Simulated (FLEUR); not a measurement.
Computed results, one entry a study.

### EuHCl: parallel and opposed starts

It takes space group P4/nmm (No. 129, tetragonal). Conventional cell: a = 4.019 Å, b = 4.019 Å, c = 6.930 Å, α = 90.00°, β = 90.00°, γ = 90.00°. Eu has 4 H at 2.45 Å and 6 Cl at 3.02 to 3.83 Å nearest. Nearest to H lie 4 Eu at 2.45 Å. Nearest to Cl lie 6 Eu at 3.02 to 3.83 Å and 4 H at 3.15 Å. Farther neighbours and most contacts between anions are not listed.

```
method                                                                      : PBE with U = 6 eV on Eu f; all-electron FLAPW, Dirac cores, scalar-relativistic bands (and 1 further level or step)
program                                                                     : FLEUR MaX-R8.1
settings of one run                                                         : kmax 3.6 1/bohr, gmax 10.8 1/bohr, muffin tin radii Eu: 2.8, H: 1.37, Cl: 2.77 bohr, lmax Eu: [10, 8], H: [6, 4], Cl: [10, 8], hist occupations, smearing width 0.08 eV, mixer Anderson, mixing 0.05, max iterations 130, stop 0.0001 me/bohr³, collinear spin, 6×6×6 k-mesh, double counting FLL, mesh matched on, seeded occupations whole cubic f orbitals, Hund's first rule, starting moments 7 -7 0 0 0 0 μB
cost                                                                        : 4 runs, 9.9 min in all on 4 MPI ranks of Intel Xeon Platinum 8488C (Sapphire Rapids), shared host (the runs of this entry)
notes                                                                       : Only 2 starts were tried; other patterns of signs, canted and longer-period orders were not.
lowest state found                                                          : antiferromagnetic (initial antiferro +-)
largest site spin moment                                                    : 6.96 μB
next finished state                                                         : ferromagnetic, 1.10 meV a seeded atom higher
orbital moment on the atom of largest spin, along its spin (spin–orbit run) : -0.00886 μB
spin plus orbital moment                                                    : Eu 6.94 μB
```

The lowest state found is antiferromagnetic, reached from the start antiferro +-, with moments up to 6.96 μB. The two lowest states lie so close that the mesh, the functional or spin–orbit coupling could swap them.

[Logs and program files are shortened in this print: banners, set-up blocks, solver, clock and traceback lines can be left out without a mark of their own.]

[Logs are printed without paths, hosts, clocks, repeated set-up lines and the standing remarks that a program may print on its own settings, such as how far it seeks lower states.]

[Hosts, paths, dates, database ids (printed as entryN), source tags and the programs' standing remarks are cut or masked in the printed files.]

[Where a cell is said to come from a database of computed structures, the database is the Materials Project.]
